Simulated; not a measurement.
Planning a run of the program on BaTiO3 (P4mm). The input:

```yaml
crystal:
  lattice:
    - [3.9721808268, 0.0, 0.0]
    - [0.0, 3.9721808268, 0.0]
    - [0.0, 0.0, 4.1130192054]
  atoms:
    - { symbol: Ba, position: [0.0, 0.0, -0.0044314849] }
    - { symbol: Ti, position: [0.5, 0.5, 0.4774641821] }
    - { symbol: O, position: [0.5, 0.5, 0.0346197615] }
    - { symbol: O, position: [0.5, 0.0, 0.5176737706] }
    - { symbol: O, position: [0.0, 0.5, 0.5176737706] }
kpoints:
  mp_grid: { grid: [4, 4, 4] }
  band_path:
    path:
      - [0.0, 0.0, 0.0]
      - [0.0, 0.5, 0.0]
      - [0.5, 0.5, 0.0]
      - [0.0, 0.0, 0.5]
      - [0.0, 0.5, 0.5]
      - [0.5, 0.5, 0.5]
    npoints: 1
hamiltonian:
  xc: hse06
scf:
  occupations: { method: fixed }
  n_extra_bands: 5
output:
  eigenvalues: true
```

The database entry behind the starting cell differs from later determinations by our own check (c/a about 0.6 % short), so it need not match the best structure at ambient conditions.

```sh
dft run input.yaml --threads 3 --pin off --max-ram 64512MiB --backend cuda --events-out ev --progress --plain --runs-dir out --devices 1 --max-vram 24GiB  # rebuilt from the run's record
```

Question: Estimate wall time and host memory on 1 × NVIDIA H100 80GB HBM3 (shared by 3 runs) with 3 threads of AMD EPYC 7R13 (Zen 3), shared host.

It took 16 s; on shared hardware allow 8 s to 32 s. Peak host memory was 1.2 GiB. The sizes that set the cost: 1293 plane waves a state, 18 irreducible k points and 14 SCF cycles.

Exact exchange couples every pair of k points and filled bands, so it costs far more than a semilocal run.

[Paths, hosts, dates, memory and timing lines, banners, echoed tables and standing remarks are left out of the program output.]

[Logs are printed without paths, hosts, clocks, repeated set-up lines and the standing remarks that a program may print on its own settings, such as how far it seeks lower states.]

[Runs of the session that timed out or met a known fault of the program may be left out.]

[Cells called generated may have been cut or substituted from an entry of the Crystallography Open Database or the Materials Project.]

[Hosts, paths, dates, database ids (printed as entryN), source tags and the programs' standing remarks are cut or masked in the printed files.]
